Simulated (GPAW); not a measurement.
# Local fields in the dielectric function of Li2Se (Fm-3m)

Wanted: the dielectric function of Li2Se (Fm-3m), with cost.

Calculated with GPAW 26.7.0; PBE and many-body steps on it, plane waves.

### 1. Starting point

It takes space group Fm-3m (No. 225, cubic). The conventional cell has a = 6.005 Å, b = 6.005 Å, c = 6.005 Å, α = 90.00°, β = 90.00°, γ = 90.00°. Li has 4 Se at 2.60 Å nearest. Nearest to Se lie 8 Li at 2.60 Å. Farther neighbours and most contacts between anions are not listed.

Structure file:

```xyz
3
Lattice="0.0000 3.0025 3.0025 3.0025 0.0000 3.0025 3.0025 3.0025 0.0000" Properties=species:S:1:pos:R:3 pbc="T T T"
Li    1.5012    1.5012    1.5012
Li    4.5037    4.5037    4.5037
Se    0.0000    0.0000    0.0000
```

The cell and positions come from the Crystallography Open Database and are kept as given unless a step says otherwise.

### 2. Empty states on the mesh, 8×8×8 mesh, 71 bands

This step: GPAW 26.7.0; DFT, PBE, plane waves, PAW.

The sums over transitions need many empty states on a uniform mesh; this step solves for them.

run.py reads:

```python
import json
import numpy as np
from gpaw.mpi import world
from gpaw import GPAW

calc = GPAW('gs.gpw').fixed_density(kpts={'size': (8, 8, 8), 'gamma': True},
    nbands=82,
    convergence={'bands': 71},
    txt='nscf.txt')
calc.write('full.gpw', mode='all')
res = {}
kpts = calc.get_ibz_k_points()
res['kpts'] = kpts
res['eigenvalues'] = [calc.get_eigenvalues(kpt=k) for k in range(len(kpts))]
res['n_electrons'] = calc.get_number_of_electrons()

if world.rank == 0:
    with open('result.json', 'w') as f:
        json.dump(res, f, default=lambda x: x.tolist())
```

The run is started by

```bash
$ mpirun -n 4 gpaw python run.py
```

Numbers of over 12 decimals in the logs are rounded to 6 here.

Log:

```text
Diagonalizing LCAO Hamiltonian
Converting LCAO to pw mode
convergence criteria:
- Maximum integral of absolute [eigenst]ate change: 4e-08 eV^2 / valence electron
maximum number of iterations: 100

SCF iterations
|iter     |     time |      energy | eigst |  dens |
|iter:   1|  |             | +4.53 |       |
|iter:   2|  |             | +3.30 |       |
|iter:   3|  |             | +2.17 |       |
[...]
|iter:  14|  |             | -6.58 |       |
|iter:  15|  |             | -7.17 |       |
|iter:  16|  |             | -7.48c|       |
SCF steps: 16
  __  _  _
 | _ |_)|_||  |
 |__||  | ||/\| - 26.7.0

Input parameters:
  mode=PW(ecut=600.0),
  convergence={'bands': 71},
  gpts=array([24, 24, 24]),
  kpts=MonkhorstPack(size=(8, 8, 8), gamma=True),
  maxiter=100,
  nbands=82,
  occupations=Occupations(name='fermi-dirac', width=0.001, fixmagmom=False),
  parallel={},
  xc=XC(name='PBE')
# Writing to full.gpw (mode='all')
  [... matrices ...]

timing:  # [seconds]
  Total: 0.218  # ━━━━━━━━━━━━━━━━━━━━━━━━━━━━━━━━━━━━━━━━━━━━━━━━━━━━━━━━━━━
```

It took 30 s on 4 MPI ranks of AMD EPYC 7R43, shared host; peak memory 0.79 GiB; 2 min of CPU time.

Numbers from this step:

| Property | Result |
| --- | --- |
| gap | 2.974 eV |
| k of the valence top | 0, 0, 0 |
| k of the conduction bottom | 0.5, 0.5, 0 |
| least direct gap | 3.381 eV |
| k points computed | 29 |
| lowest point of the top converged band, above the valence top | 59.0356 eV |

On this mesh the gap is 2.974 eV.

### 3. RPA response

The response function is computed on a frequency grid, with local fields up to the given cutoff.

This step: linear response, RPA, on PBE, plane waves, PAW.

run.py reads:

```python
import json
import numpy as np
from gpaw.mpi import world
from gpaw.response.df import DielectricFunction

df = DielectricFunction('full.gpw',
    ecut=50,
    nbands=71,
    eta=0.2,
    frequencies={'type': 'nonlinear', 'domega0': 0.05, 'omega2': 10.0},
    intraband=False,
    txt='df.txt')
res = {'optical': {}, 'eels': []}
for d in 'x':
    y0, y = df.get_dielectric_function(direction=d, xc='RPA', filename=None)
    res['optical'][d] = [y0.real, y0.imag, y.real, y.imag]
res['w'] = df.get_frequencies()
for q_c in [[0.125, 0, 0], [0.25, 0, 0], [0.5, 0, 0], [0.75, 0, 0], [1.25, 0, 0]]:
    res['eels'].append(df.get_eels_spectrum(q_c=q_c, xc='RPA', filename=None))

if world.rank == 0:
    with open('result.json', 'w') as f:
        json.dump(res, f, default=lambda x: x.tolist())
```

The run is started by

```bash
$ mpirun -n 4 gpaw python run.py
```

Log:

```text
Using integrator: PointIntegrator
NonLinearFrequencyDescriptor(from 0.000 to 77.361 eV, 369 points)
Nonperiodic BCs:  [False False False]
Using integrator: PointIntegrator
NonLinearFrequencyDescriptor(from 0.000 to 77.361 eV, 369 points)
Nonperiodic BCs:  [False False False]

Calculating chi0 body with:
    Ground state adapter containing:
    Number of spins: 1
    Number of kpoints: 512
    Number of irreducible kpoints: 29
    Number of completely occupied states: 4
    Number of partially occupied states: 4
    Occupied states memory: 0.84375 M / cpu

    Linear response parametrization:
    q_c: [0.0, 0.0, 0.0]
    Number of frequency points: 369
    Planewave cutoff: 50.0
    Number of bands: 71
    Number of planewaves: 51
    Broadening (eta): 0.2
    comm.size: 4
    kncomm.size: 4
    blockcomm.size: 1

    Memory estimate of potentially large arrays:
        chi0_wGG: 14.644913 M / cpu
Integrating chi0 body.

Symmetries of q_c:
    Direct symmetries (Uq -> q): 48
    Indirect symmetries (TUq -> q): 0
In total 48 allowed symmetries.

  [... matrices ...]
29 groups of equivalent kpoints. 94.3359375% reduction.

Integral kind: spectral function

Calculating chi0 optical extensions with:
    Ground state adapter containing:
    Number of spins: 1
    Number of kpoints: 512
    Number of irreducible kpoints: 29
    Number of completely occupied states: 4
    Number of partially occupied states: 4
    Occupied states memory: 0.84375 M / cpu

    Linear response parametrization:
    Number of frequency points: 369
    Planewave cutoff: 50.0
    Number of bands: 71
    Number of planewaves: 51
    Broadening (eta): 0.2
Integrating chi0 head and wings.

Symmetries of q_c:
    Direct symmetries (Uq -> q): 48
    Indirect symmetries (TUq -> q): 0
In total 48 allowed symmetries.

  [... matrices ...]
29 groups of equivalent kpoints. 94.3359375% reduction.

Integral kind: spectral function wings

Calculating chi0 body with:
    Ground state adapter containing:
    Number of spins: 1
    Number of kpoints: 512
    Number of irreducible kpoints: 29
    Number of completely occupied states: 4
    Number of partially occupied states: 4
    Occupied states memory: 0.84375 M / cpu

    Linear response parametrization:
    q_c: [0.125, 0.0, 0.0]
    Number of frequency points: 369
    Planewave cutoff: 50.0
    Number of bands: 71
    Number of planewaves: 52
    Broadening (eta): 0.2
    comm.size: 4
    kncomm.size: 4
    blockcomm.size: 1

    Memory estimate of potentially large arrays:
        chi0_wGG: 15.224853515625 M / cpu
Integrating chi0 body.

Symmetries of q_c:
    Direct symmetries (Uq -> q): 6
    Indirect symmetries (TUq -> q): 0
In total 6 allowed symmetries.

  [... matrices ...]
120 groups of equivalent kpoints. 76.5625% reduction.

Integral kind: spectral function

[... 4 further calls ...]
```

The job ended after 23 s (4 MPI ranks; peak memory 0.99 GiB).

Numbers from this step:

| Item | Value |
| --- | --- |
| ε at zero frequency | 3.880 |
| the same without local fields | 4.710 |

The static value is 3.88.

The ε₂ has structure finer than the step of the table below, so its rows give means over 1 eV, whole bins alone (the curve runs from 0 to 39.8 eV). Peaks (eV: height): xx, no local fields 6.0: 9.47, 6.8: 10.3; xx, local fields 6.0: 6.53, 6.8: 6.90.

RPA, broadening 0.2 eV. The ε₂ by photon energy; means over each step:

```
photon energy (eV)  xx, no local fields  xx, local fields
                 1               0.0435            0.0316
                 2                0.112            0.0813
                 3                0.355             0.274
                 4                 1.64              1.23
                 5                 5.90              4.00
                 6                 8.86              5.66
                 7                 7.96              6.00
                 8                 3.97              3.37
                 9                 3.00              3.02
                10                 1.62              1.92
                11                 1.10              1.27
                12                0.740             0.933
                13                0.490             0.464
                14                0.576             0.495
                15                0.651             0.483
                16                0.579             0.659
                17                0.346             0.547
                18                0.241             0.370
                19                0.229             0.318
                20                0.153             0.282
                21                0.109             0.216
                22               0.1000             0.160
                23                0.105             0.173
                24               0.0767             0.175
                25               0.0717             0.149
                26               0.0691             0.141
                27               0.0545             0.144
                28               0.0475             0.127
                29               0.0414             0.145
                30               0.0279             0.116
                31               0.0271            0.0987
                32               0.0251            0.0861
                33               0.0219            0.0782
                34               0.0136            0.0533
                35               0.0128            0.0375
                36               0.0142            0.0357
                37               0.0121            0.0298
                38               0.0110            0.0230
                39              0.00981            0.0209
```

The loss function, xx has structure finer than the step of the table below, so its rows give means over 2 eV, whole bins alone (the curve runs from 0 to 39.8 eV). Peaks (eV: height): 13.0: 2.21, 18.0: 1.63.

Optical limit, local fields. The loss function, xx by energy loss; means over each step:

```
energy loss (eV)  loss function, xx
               2            0.00477
               4             0.0340
               6              0.121
               8              0.269
              10              0.464
              12               1.11
              14               1.61
              16               1.08
              18               1.35
              20              0.914
              22              0.485
              24              0.379
              26              0.276
              28              0.242
              30              0.225
              32              0.151
              34             0.0956
              36             0.0545
              38             0.0348
```

The -Im 1/eps(q) has structure finer than the step of the table below, so its rows give means over 2.5 eV, whole bins alone (the curve runs from 0 to 39.8 eV). Peaks (eV: height): q = 0.227 1/A 13.00: 2.01, 18.00: 1.68; q = 0.453 1/A 12.80: 1.62, 18.00: 1.67; q = 0.906 1/A 12.60: 0.804, 17.40: 1.27; q = 1.359 1/A 13.00: 0.390, 18.60: 0.906, 23.60: 0.803; q = 2.265 1/A 21.00: 0.216, 28.20: 0.319, 33.00: 0.355, 36.40: 0.314.

RPA, local fields; q along the first reciprocal vector. The -Im 1/eps(q) by energy loss; means over each step:

```
energy loss (eV)  q = 0.227 1/A  q = 0.453 1/A  q = 0.906 1/A  q = 1.359 1/A  q = 2.265 1/A
             2.5        0.00640        0.00505        0.00324        0.00228        0.00151
             5.0         0.0671         0.0524         0.0210         0.0196         0.0219
             7.5          0.208          0.179          0.145          0.117         0.0804
            10.0          0.446          0.392          0.288          0.197          0.106
            12.5           1.30           1.15          0.680          0.314          0.101
            15.0           1.19           1.06          0.618          0.314          0.105
            17.5           1.42           1.42           1.16          0.630          0.134
            20.0          0.984           1.03          0.998          0.685          0.166
            22.5          0.485          0.532          0.743          0.658          0.190
            25.0          0.335          0.363          0.514          0.652          0.257
            27.5          0.246          0.261          0.350          0.559          0.292
            30.0          0.190          0.187          0.238          0.358          0.285
            32.5          0.122          0.130          0.155          0.252          0.334
            35.0         0.0544         0.0652         0.0919          0.152          0.279
            37.5         0.0316         0.0393         0.0634          0.112          0.286
```

### 4. ALDA response

This step: linear response, ALDA, on PBE, plane waves, PAW.

run.py: that of step 3 with these lines changed.

```diff
@@ -14,7 +14,7 @@
 for d in 'x':
-    y0, y = df.get_dielectric_function(direction=d, xc='RPA', filename=None)
+    y0, y = df.get_dielectric_function(direction=d, xc='ALDA', filename=None)
     res['optical'][d] = [y0.real, y0.imag, y.real, y.imag]
 res['w'] = df.get_frequencies()
-for q_c in [[0.125, 0, 0], [0.25, 0, 0], [0.5, 0, 0], [0.75, 0, 0], [1.25, 0, 0]]:
-    res['eels'].append(df.get_eels_spectrum(q_c=q_c, xc='RPA', filename=None))
+for q_c in [[0.5, 0, 0]]:
+    res['eels'].append(df.get_eels_spectrum(q_c=q_c, xc='ALDA', filename=None))
```

The run is started by

```bash
$ mpirun -n 4 gpaw python run.py
```

Log:

```text
Using integrator: PointIntegrator
NonLinearFrequencyDescriptor(from 0.000 to 77.361 eV, 369 points)
Nonperiodic BCs:  [False False False]
Using integrator: PointIntegrator
NonLinearFrequencyDescriptor(from 0.000 to 77.361 eV, 369 points)
Nonperiodic BCs:  [False False False]

Calculating chi0 body with:
    Ground state adapter containing:
    Number of spins: 1
    Number of kpoints: 512
    Number of irreducible kpoints: 29
    Number of completely occupied states: 4
    Number of partially occupied states: 4
    Occupied states memory: 0.84375 M / cpu

    Linear response parametrization:
    q_c: [0.0, 0.0, 0.0]
    Number of frequency points: 369
    Planewave cutoff: 50.0
    Number of bands: 71
    Number of planewaves: 51
    Broadening (eta): 0.2
    comm.size: 4
    kncomm.size: 4
    blockcomm.size: 1

    Memory estimate of potentially large arrays:
        chi0_wGG: 14.644913 M / cpu
Integrating chi0 body.

Symmetries of q_c:
    Direct symmetries (Uq -> q): 48
    Indirect symmetries (TUq -> q): 0
In total 48 allowed symmetries.

  [... matrices ...]
29 groups of equivalent kpoints. 94.3359375% reduction.

Integral kind: spectral function

Calculating chi0 optical extensions with:
    Ground state adapter containing:
    Number of spins: 1
    Number of kpoints: 512
    Number of irreducible kpoints: 29
    Number of completely occupied states: 4
    Number of partially occupied states: 4
    Occupied states memory: 0.84375 M / cpu

    Linear response parametrization:
    Number of frequency points: 369
    Planewave cutoff: 50.0
    Number of bands: 71
    Number of planewaves: 51
    Broadening (eta): 0.2
Integrating chi0 head and wings.

Symmetries of q_c:
    Direct symmetries (Uq -> q): 48
    Indirect symmetries (TUq -> q): 0
[...]
In total: 1.000000 of the surface norm square could be covered on average

    RSHE of atom 2
      (l,m)   max weight  avg weight  included
[...]
In total: 1.0 of the surface norm square is covered on average
      In total: 1.0 of the surface norm square could be covered on average

  [... matrices ...]

Calculating chi0 body with:
    Ground state adapter containing:
    Number of spins: 1
    Number of kpoints: 512
    Number of irreducible kpoints: 29
    Number of completely occupied states: 4
    Number of partially occupied states: 4
    Occupied states memory: 0.84375 M / cpu

    Linear response parametrization:
    q_c: [0.5, 0.0, 0.0]
    Number of frequency points: 369
    Planewave cutoff: 50.0
    Number of bands: 71
    Number of planewaves: 40
    Broadening (eta): 0.2
    comm.size: 4
    kncomm.size: 4
    blockcomm.size: 1

    Memory estimate of potentially large arrays:
        chi0_wGG: 9.0087890625 M / cpu
Integrating chi0 body.

Symmetries of q_c:
    Direct symmetries (Uq -> q): 12
    Indirect symmetries (TUq -> q): 0
In total 12 allowed symmetries.

  [... matrices ...]
65 groups of equivalent kpoints. 87.3046875% reduction.

Integral kind: spectral function

Calculating ALDA kernel
Calculating f(G)
    Calculating PAW corrections

    RSHE of atom 0
      (l,m)   max weight  avg weight  included
[...]
In total: 1.0 of the surface norm square is covered on average
      In total: 1.0 of the surface norm square could be covered on average

    RSHE of atom 1
      (l,m)   max weight  avg weight  included
[...]
In total: 1.000000 of the surface norm square is covered on average
      In total: 1.000000 of the surface norm square could be covered on average

    RSHE of atom 2
      (l,m)   max weight  avg weight  included
[...]
[... further lines of this kind ...]
[...]
(4,-2)  0.00000000  0.00000000  yes
      (4,-1)  0.00000000  0.00000000  yes
      In total: 1.0 of the surface norm square is covered on average
      In total: 1.0 of the surface norm square could be covered on average
```

Elapsed: 13 s, on 4 MPI ranks; peak memory 0.97 GiB.

This step gave:

* ε at zero frequency: 4.213
* the same without local fields: 4.710

The static value is 4.21.

(Continued in part 2 of 2.)

[Paths, hosts, dates, memory and timing lines, banners, echoed tables and standing remarks are left out of the program output.]

[Logs are printed without paths, hosts, clocks, repeated set-up lines and the standing remarks that a program may print on its own settings, such as how far it seeks lower states.]

[Runs of the session that timed out or met a known fault of the program may be left out.]

[Hosts, paths, dates, database ids (printed as entryN), source tags and the programs' standing remarks are cut or masked in the printed files.]
